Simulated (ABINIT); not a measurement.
# Beyond one shot: KIO3 (R3c)

Aim: iterate the self-energy on KIO3 (R3c) and follow the gap from cycle to cycle.

Program: ABINIT 10.8.3. Level of theory: PBEsol and many-body steps on it, plane waves. Results are calculated unless marked as measured.

**1. The structure**

The structure is trigonal, space group R3c (No. 161). Conventional cell: a = 6.281 Å, b = 6.281 Å, c = 15.409 Å, α = 90.00°, β = 90.00°, γ = 120.00°. Nearest to K lie 12 O at 2.83 to 3.53 Å. Nearest to I lie 3 O at 1.82 Å. Nearest to O lie 2 I at 1.82 to 2.71 Å and 4 K at 2.83 to 3.53 Å. Farther neighbours and most contacts between anions are not listed.

The cell and positions are those that the Materials Project relaxed with its own functionals (PBE, PBE+U or r2SCAN), kept fixed. Spin-orbit coupling is left out unless a step names it.

**2. Empty states on the mesh, 2×2×2 mesh, 214 bands**

This step: ABINIT 10.8.3; DFT, PBEsol, plane waves, norm-conserving pseudopotentials.

The sums over transitions need many empty states on a uniform mesh; this step solves for them.

run.abi reads:

```
acell 3*1.0 Angstrom
rprim 
  3.140576631896 1.813212763813 5.136469555108
  -3.140576631896 1.813212763813 5.136469555108
  0.000000000000 -3.626425527694 5.136469555084
ntypat 3
znucl 19 53 8
natom 10
typat 1 1 2 2 3 3 3 3 3 3
xred 
  0.245790140000 0.245790140000 0.245790140000
  0.745790140000 0.745790140000 0.745790140000
  0.995903270000 0.995903270000 0.995903270000
  0.495903270000 0.495903270000 0.495903270000
  0.227187760000 0.740064830000 0.853433150000
  0.853433150000 0.227187760000 0.740064830000
  0.740064830000 0.853433150000 0.227187760000
  0.727187760000 0.353433150000 0.240064830000
  0.240064830000 0.727187760000 0.353433150000
  0.353433150000 0.240064830000 0.727187760000
pp_dirpath "pseudos"
pseudos "K.upf, I.upf, O.upf"
ecut 36
ngkpt 2 2 2
nshiftk 1
shiftk 0 0 0
kptopt 1
chksymbreak 0
iscf -2
irdden 1
istwfk *1
nband 214
nbdbuf 18
tolwfr 1e-09
nstep 60
prtvol 0
indata_prefix "in"
outdata_prefix "out"
tmpdata_prefix "tmp"
```

Started as:

```bash
$ OMP_NUM_THREADS=2 mpirun -n 4 abinit run.abi > log
```

Numbers of over 12 decimals in the logs are rounded to 6 here.

Output:

```text
.Version 10.8.3 of ABINIT. v10.8.2 released Aug 2026.

 Symmetries : space group R3 c (#161); Bravais hR (rhombohedral)
[... echo of the input left out ...]
== DATASET  1 ==================================================================
-   mpi_nproc: 4, omp_nthreads: 2 (-1 if OMP is not activated)

--- !DatasetInfo
iteration_state: {dtset: 1, }
dimensions: {natom: 10, nkpt: 4, mband: 214, nsppol: 1, nspinor: 1, nspden: 1, mpw: 12262, }
cutoff_energies: {ecut:  36.0, pawecutdg:  -1.0, }
[...]
1.89398    1.89398    1.91265    1.91265    1.92465    1.95987    1.97600    1.99132
   1.99132    1.99958    2.00391    2.00975    2.00975    2.02014    2.02014    2.02745
   2.02745    2.04750    2.06279    2.06320    2.06472    2.09546
 prteigrs : prtvol=0 or 1, do not print more k-points.

== END DATASET(S) ==============================================================
================================================================================

 -outvars: echo values of variables after computation  --------
            nband         214
             nkpt           4
          spgroup         161
 [... the other variables as echoed above ...]

 Calculation completed.
```

The job ended after 2.6 min (4 MPI ranks of Arm Neoverse N1, shared host; peak memory 0.59 GiB).

This step gave:

| Item | Value |
| --- | --- |
| gap | 2.808 eV |
| k of the valence top | 0, 0, 0 |
| k of the conduction bottom | 0, 0, 0 |
| least direct gap | 2.808 eV |
| k points computed | 4 |
| lowest point of the top converged band, above the valence top | 49.60 eV |

On this mesh the gap is 2.808 eV.

The density comes from a self-consistent run that is not shown.

**3. Screening, 2×2×2 mesh, 196 bands, screening to 130.6 eV**

The RPA dielectric matrix is built and inverted for each q.

This step: RPA screening on PBEsol, plane waves, norm-conserving pseudopotentials.

Changes to run.abi since step 2:

```diff
@@ -28,10 +28,11 @@
 chksymbreak 0
-iscf -2
-irdden 1
 istwfk *1
-nband 214
-nbdbuf 18
-tolwfr 1e-09
-nstep 60
-prtvol 0
+occopt 1
+irdwfk 1
+optdriver 3
+nband 196
+ecuteps 4.8
+inclvkb 2
+awtr 1
+symchi 1
 indata_prefix "in"
```

Started as:

```bash
$ OMP_NUM_THREADS=1 mpirun -n 8 abinit run.abi > log
```

Output:

```text
.Version 10.8.3 of ABINIT. v10.8.2 released Aug 2026.

 Symmetries : space group R3 c (#161); Bravais hR (rhombohedral)
[... echo of the input left out ...]
== DATASET  1 ==================================================================
-   mpi_nproc: 8, omp_nthreads: 1 (-1 if OMP is not activated)

--- !DatasetInfo
iteration_state: {dtset: 1, }
dimensions: {natom: 10, nkpt: 4, mband: 196, nsppol: 1, nspinor: 1, nspden: 1, mpw: 12262, }
cutoff_energies: {ecut:  36.0, pawecutdg:  -1.0, }
electrons: {nelect:   6.80000000E+01, charge:   0.00000000E+00, occopt:   1.00000000E+00, tsmear:   1.00000000E-02, }

 SCREENING: Calculation of the susceptibility and dielectric matrices

 Based on a program developped by R.W. Godby, V. Olevano, G. Onida, and L. Reining.
 Incorporated in ABINIT by V. Olevano, G.-M. Rignanese, and M. Torrent.
.Using double precision arithmetic ; gwpc =  8

[... cell and pseudopotentials left out ...]
--------------------------------------------------------------------------------

 ==== K-mesh for the wavefunctions ====
 Number of points in the irreducible wedge :     4
[... list of points left out ...]
 Together with  6 symmetry operations and time-reversal symmetry
 yields     8 points in the full Brillouin Zone.

 ==== Q-mesh for the screening function ====
 Number of points in the irreducible wedge :     4
[... list of points left out ...]
 Together with  6 symmetry operations and time-reversal symmetry
 yields     8 points in the full Brillouin Zone.

 setmesh: FFT mesh size selected  =    48x   48x   48
          total number of points  =       110592

 vcoul_init : cutoff-mode = AUXILIARY_FUNCTION
 q-points for optical limit:   1
     1)      0.000010    0.000020    0.000030

- screening: taking advantage of time-reversal symmetry
- Maximum band index for partially occupied states nbvw = 34
- Remaining bands to be divided among processors   nbcw = 162
- Number of bands treated by each node ~20

 Number of electrons calculated from density =   68.0000; Expected =   68.0000
 average of density, n =  0.057417
 r_s =    1.6080
 omega_plasma =   23.1140 [eV]

 calculating chi0 at frequencies [eV] :
  1    0.000000E+00    0.000000E+00
  2    0.000000E+00    2.311398E+01

--------------------------------------------------------------------------------
  q-point number  1        q = ( 0.000000, 0.000000, 0.000000) [r.l.u.]
--------------------------------------------------------------------------------
[... chi0 elements left out ...]
 For q-point:  0.000010 0.000020 0.000030
  dielectric constant =   3.4409
  dielectric constant without local fields =   4.0861

  Average fulfillment of the sum rule on Im[epsilon] for q-point    1 :     58.88  [%]
[... wings left out ...]
  q-point number  2        q = ( 0.500000, 0.000000, 0.000000) [r.l.u.]
--------------------------------------------------------------------------------
[... chi0 elements left out ...]
  Average fulfillment of the sum rule on Im[epsilon] for q-point    2 :     64.13  [%]

 [... 2 further q-points ...]
```

It took 2.6 min on 8 MPI ranks; peak memory 5 GiB; 21 min of CPU time.

Numbers from this step:

```
ε∞ with local fields, on this mesh, along the program's q direction : 3.441
the same without local fields                                       : 4.086
plasma frequency                                                    : 23.11 eV
plane waves in the screening matrix                                 : 609
```

Local fields lower ε∞ by 16 %. On a Γ-centred mesh this coarse the value itself is usually too large, while a short band sum pulls it down.

**4. G0W0**

The self-energy is evaluated for the states that the input lists, and the levels follow from it, in one-shot runs by the linearised quasiparticle equation.

This step: G0W0 on PBEsol, plane waves, norm-conserving pseudopotentials.

Changes to run.abi since step 3:

```diff
@@ -31,8 +31,15 @@
 irdwfk 1
-optdriver 3
+optdriver 4
 nband 196
+gwcalctyp 0
+ecutsigx 36
+symsigma 1
+nkptgw 1
+kptgw 
+  0.0000000000 0.0000000000 0.0000000000
+bdgw 
+  33 36
 ecuteps 4.8
-inclvkb 2
-awtr 1
-symchi 1
+irdscr 1
+ppmodel 1
 indata_prefix "in"
```

Output:

```text
.Version 10.8.3 of ABINIT. v10.8.2 released Aug 2026.

 Symmetries : space group R3 c (#161); Bravais hR (rhombohedral)
[... echo of the input left out ...]
== DATASET  1 ==================================================================
-   mpi_nproc: 8, omp_nthreads: 1 (-1 if OMP is not activated)

--- !DatasetInfo
iteration_state: {dtset: 1, }
dimensions: {natom: 10, nkpt: 4, mband: 196, nsppol: 1, nspinor: 1, nspden: 1, mpw: 12262, }
cutoff_energies: {ecut:  36.0, pawecutdg:  -1.0, }
electrons: {nelect:   6.80000000E+01, charge:   0.00000000E+00, occopt:   1.00000000E+00, tsmear:   1.00000000E-02, }

 SIGMA: Calculation of the GW corrections

 Based on a program developped by R.W. Godby, V. Olevano, G. Onida, and L. Reining.
 Incorporated in ABINIT by V. Olevano, G.-M. Rignanese, and M. Torrent.
.Using double precision arithmetic ; gwpc =  8

[... cell and pseudopotentials left out ...]
--------------------------------------------------------------------------------

 ==== K-mesh for the wavefunctions ====
 Number of points in the irreducible wedge :     4
[... list of points left out ...]
 Together with  6 symmetry operations and time-reversal symmetry
 yields     8 points in the full Brillouin Zone.

 ==== Q-mesh for screening function ====
 Number of points in the irreducible wedge :     4
[... list of points left out ...]
 Together with  6 symmetry operations and time-reversal symmetry
 yields     8 points in the full Brillouin Zone.

 vcoul_init : cutoff-mode = AUXILIARY_FUNCTION
 q-points for optical limit:   1
     1)      0.000010    0.000020    0.000030
 setmesh: FFT mesh size selected  =    72x   72x   72
          total number of points  =       373248

 Number of electrons calculated from density =   68.0000; Expected =   68.0000
 average of density, n =  0.057417
 r_s =    1.6080
 omega_plasma =   23.1140 [eV]

 === KS Band Gaps ===
  >>>> For spin  1
   Minimum direct gap =   2.8085 [eV], located at k-point      :   0.0000  0.0000  0.0000
   Fundamental gap    =   2.8085 [eV], Top of valence bands at :   0.0000  0.0000  0.0000
                                       Bottom of conduction at :   0.0000  0.0000  0.0000
 SIGMA fundamental parameters:
 PLASMON POLE MODEL  1
 number of plane-waves for SigmaX                12087
 number of plane-waves for SigmaC and W            609
 number of plane-waves for wavefunctions         12087
 number of bands                                   196
 number of independent spin polarizations            1
 number of spinorial components                      1
 number of k-points in IBZ                           4
 number of q-points in IBZ                           4
 number of symmetry operations                       6
 number of k-points in BZ                            8
 number of q-points in BZ                            8
 number of frequencies for dSigma/dE                 9
 frequency step for dSigma/dE [eV]                0.25
 number of omega for Sigma on real axis              0
 max omega for Sigma on real axis  [eV]           0.00
 zcut for avoiding poles [eV]                     0.10

 EPSILON^-1 parameters (SCR file):
 dimension of the eps^-1 matrix on file            609
 dimension of the eps^-1 matrix used               609
 number of plane-waves for wavefunctions         12087
 number of bands                                   196
 number of q-points in IBZ                           4
 number of frequencies                               2
 number of real frequencies                          1
 number of imag frequencies                          1

 matrix elements of self-energy operator (all in [eV])

 Perturbative Calculation

--- !SelfEnergy_ee
iteration_state: {dtset: 1, }
kpoint     : [   0.000,    0.000,    0.000, ]
spin       : 1
KS_gap     :    2.808
QP_gap     :    4.475
Delta_QP_KS:    1.666
data: !SigmaeeData |
     Band     E0 <VxcDFT>   SigX SigC(E0)      Z dSigC/dE  Sig(E)    E-E0       E
       33   1.623 -19.327 -24.481   4.763   0.768  -0.303 -19.628  -0.300   1.323
       34   2.196 -17.146 -20.346   2.852   0.794  -0.260 -17.423  -0.277   1.918
       35   5.004 -13.758  -9.874  -2.190   0.820  -0.219 -12.368   1.389   6.393
       36   5.004 -13.758  -9.874  -2.190   0.820  -0.219 -12.368   1.389   6.393

== END DATASET(S) ==============================================================
================================================================================

 -outvars: echo values of variables after computation  --------
           etotal      0.0000000000E+00
            nband         196
             nkpt           4
          spgroup         161
 [... the other variables as echoed above ...]

 Calculation completed.
```

It took 20 s on 8 MPI ranks; peak memory 3 GiB; 2.6 min of CPU time.

Numbers from this step:

| Quantity | Value |
| --- | --- |
| G0W0 gap on the points computed | 4.475 eV |
| starting gap on the mesh | 2.808 eV |
| k of the valence top | 0, 0, 0 |
| k of the conduction bottom | 0, 0, 0 |
| Z at the valence top | 0.794 |
| Z at the conduction bottom | 0.82 |
| least direct G0W0 gap on the computed points | 4.475 eV |

The gap on the mesh goes from 2.81 eV to 4.47 eV, a correction of +1.67 eV.

**5. evGW0, cycle 1**

This step: evGW0 on PBEsol, plane waves, norm-conserving pseudopotentials.

Changes to run.abi since step 4:

```diff
@@ -33,10 +33,16 @@
 nband 196
-gwcalctyp 0
+gwcalctyp 10
 ecutsigx 36
 symsigma 1
-nkptgw 1
+nkptgw 4
 kptgw 
   0.0000000000 0.0000000000 0.0000000000
+  0.5000000000 0.0000000000 0.0000000000
+  0.5000000000 0.5000000000 0.0000000000
+  0.5000000000 0.5000000000 0.5000000000
 bdgw 
-  33 36
+  17 46
+  17 46
+  17 46
+  17 46
 ecuteps 4.8
```

Output:

```text
.Version 10.8.3 of ABINIT. v10.8.2 released Aug 2026.

 Symmetries : space group R3 c (#161); Bravais hR (rhombohedral)
[... echo of the input left out ...]
== DATASET  1 ==================================================================
-   mpi_nproc: 8, omp_nthreads: 1 (-1 if OMP is not activated)

--- !DatasetInfo
iteration_state: {dtset: 1, }
dimensions: {natom: 10, nkpt: 4, mband: 196, nsppol: 1, nspinor: 1, nspden: 1, mpw: 12262, }
cutoff_energies: {ecut:  36.0, pawecutdg:  -1.0, }
electrons: {nelect:   6.80000000E+01, charge:   0.00000000E+00, occopt:   1.00000000E+00, tsmear:   1.00000000E-02, }

 SIGMA: Calculation of the GW corrections

 Based on a program developped by R.W. Godby, V. Olevano, G. Onida, and L. Reining.
 Incorporated in ABINIT by V. Olevano, G.-M. Rignanese, and M. Torrent.
.Using double precision arithmetic ; gwpc =  8

[... cell and pseudopotentials left out ...]
--------------------------------------------------------------------------------

 ==== K-mesh for the wavefunctions ====
 Number of points in the irreducible wedge :     4
[... list of points left out ...]
 Together with  6 symmetry operations and time-reversal symmetry
 yields     8 points in the full Brillouin Zone.

 ==== Q-mesh for screening function ====
 Number of points in the irreducible wedge :     4
[... list of points left out ...]
 Together with  6 symmetry operations and time-reversal symmetry
 yields     8 points in the full Brillouin Zone.

 vcoul_init : cutoff-mode = AUXILIARY_FUNCTION
 q-points for optical limit:   1
     1)      0.000010    0.000020    0.000030
 setmesh: FFT mesh size selected  =    72x   72x   72
          total number of points  =       373248

 Number of electrons calculated from density =   68.0000; Expected =   68.0000
[...]
--- !SelfEnergy_ee
iteration_state: {dtset: 1, }
kpoint     : [   0.500,    0.500,    0.000, ]
spin       : 1
KS_gap     :    3.816
QP_gap     :    5.546
Delta_QP_KS:    1.730
data: !SigmaeeData |
     Band     E_DFT   <VxcDFT>   E(N-1)  <Hhartree>   SigX  SigC[E(N-1)]    Z     dSigC/dE  Sig[E(N)]  DeltaE  E(N)_pert E(N)_diago
[...]
--- !SelfEnergy_ee
iteration_state: {dtset: 1, }
kpoint     : [   0.500,    0.500,    0.500, ]
spin       : 1
KS_gap     :    5.349
QP_gap     :    7.296
Delta_QP_KS:    1.947
data: !SigmaeeData |
     Band     E_DFT   <VxcDFT>   E(N-1)  <Hhartree>   SigX  SigC[E(N-1)]    Z     dSigC/dE  Sig[E(N)]  DeltaE  E(N)_pert E(N)_diago
[...]
45    10.908   -10.182    10.908    21.090    -4.821    -3.321     0.853    -0.172    -8.441     1.741    12.649    12.948
       46    10.908   -10.182    10.908    21.090    -4.821    -3.321     0.853    -0.172    -8.441     1.741    12.649    12.948

 New Fermi energy :        1.569947E-01 Ha ,    4.272043E+00 eV

 === QP Band Gaps ===
  >>>> For spin  1
   Minimum direct gap =   4.8512 [eV], located at k-point      :   0.0000  0.0000  0.0000
   Fundamental gap    =   4.8512 [eV], Top of valence bands at :   0.0000  0.0000  0.0000
                                       Bottom of conduction at :   0.0000  0.0000  0.0000

 writing QP data on file : out_QPS

 Convergence of QP corrections
 >>>>> For spin  1 <<<<<
.  kptgw no:  1; Maximum DeltaE = (  -0.414   0.000) for band index: 25
.  kptgw no:  2; Maximum DeltaE = (  -0.545   0.000) for band index: 24
.  kptgw no:  3; Maximum DeltaE = (  -0.432  -0.000) for band index: 29
.  kptgw no:  4; Maximum DeltaE = (  -0.407   0.000) for band index: 30

== END DATASET(S) ==============================================================
================================================================================

 -outvars: echo values of variables after computation  --------
           etotal      0.0000000000E+00
            nband         196
             nkpt           4
          spgroup         161
 [... the other variables as echoed above ...]

 Calculation completed.
```

Elapsed: 8.9 min, on 8 MPI ranks; peak memory 9.2 GiB.

This step gave:

| Property | Result |
| --- | --- |
| quasiparticle gap on the mesh | 4.852 eV |
| gap of the density functional on the mesh | 2.808 eV |
| k of the valence top | 0, 0, 0 |
| k of the conduction bottom | 0, 0, 0 |
| Z at the valence top | 0.794 |
| Z at the conduction bottom | 0.82 |
| least direct quasiparticle gap on the computed points | 4.852 eV |

Against G0W0 in ABINIT (2×2×2 mesh, 196 bands, screening to 130.6 eV, Godby-Needs plasmon pole), the gap moves by +0.377 eV. This first cycle still uses the starting levels; it takes the full correction, at all points of the mesh, and its linearised value is 4.475 eV.

**6. evGW0, cycle 2**

The corrected levels of the last cycle go back in.

Changes to run.abi since step 5:

```diff
@@ -50,2 +50,3 @@
 ppmodel 1
+irdqps 1
 indata_prefix "in"
```

Output:

```text
.Version 10.8.3 of ABINIT. v10.8.2 released Aug 2026.

 Symmetries : space group R3 c (#161); Bravais hR (rhombohedral)
[... echo of the input left out ...]
== DATASET  1 ==================================================================
-   mpi_nproc: 8, omp_nthreads: 1 (-1 if OMP is not activated)

--- !DatasetInfo
iteration_state: {dtset: 1, }
dimensions: {natom: 10, nkpt: 4, mband: 196, nsppol: 1, nspinor: 1, nspden: 1, mpw: 12262, }
cutoff_energies: {ecut:  36.0, pawecutdg:  -1.0, }
[...]
.  kptgw no:  2; Maximum DeltaE = (   0.067   0.001) for band index: 23
.  kptgw no:  3; Maximum DeltaE = (   0.070   0.001) for band index: 23
.  kptgw no:  4; Maximum DeltaE = (   0.102   0.030) for band index: 22

== END DATASET(S) ==============================================================
================================================================================

 -outvars: echo values of variables after computation  --------
           etotal      0.0000000000E+00
            nband         196
             nkpt           4
          spgroup         161
 [... the other variables as echoed above ...]

 Calculation completed.
```

Elapsed: 9.5 min, on 8 MPI ranks; peak memory 9.2 GiB.

This step gave:

* quasiparticle gap on the mesh: 4.632 eV
* gap of the density functional on the mesh: 2.808 eV
* k of the valence top: 0, 0, 0
* k of the conduction bottom: 0, 0, 0
* least direct quasiparticle gap on the computed points: 4.632 eV

Against the cycle before, the gap moves by −0.220 eV.

[end of part 1 of 3]

[Paths, hosts, dates, memory and timing lines, banners, echoed tables and standing remarks are left out of the program output.]

[Logs are printed without paths, hosts, clocks, repeated set-up lines and the standing remarks that a program may print on its own settings, such as how far it seeks lower states.]

[Runs of the session that timed out or met a known fault of the program may be left out.]

[Hosts, paths, dates, database ids (printed as entryN), source tags and the programs' standing remarks are cut or masked in the printed files.]

[G0W0 gaps are taken among the corrected bands and points alone; a level outside them can change the order at an edge.]

[Where the unnamed code stands beside ABINIT at settings called matched, ABINIT's density can come from a denser mesh and the files from another edition; pairs whose starting gaps differed by over 0.03 eV were left out, so agreement reads better than it is.]
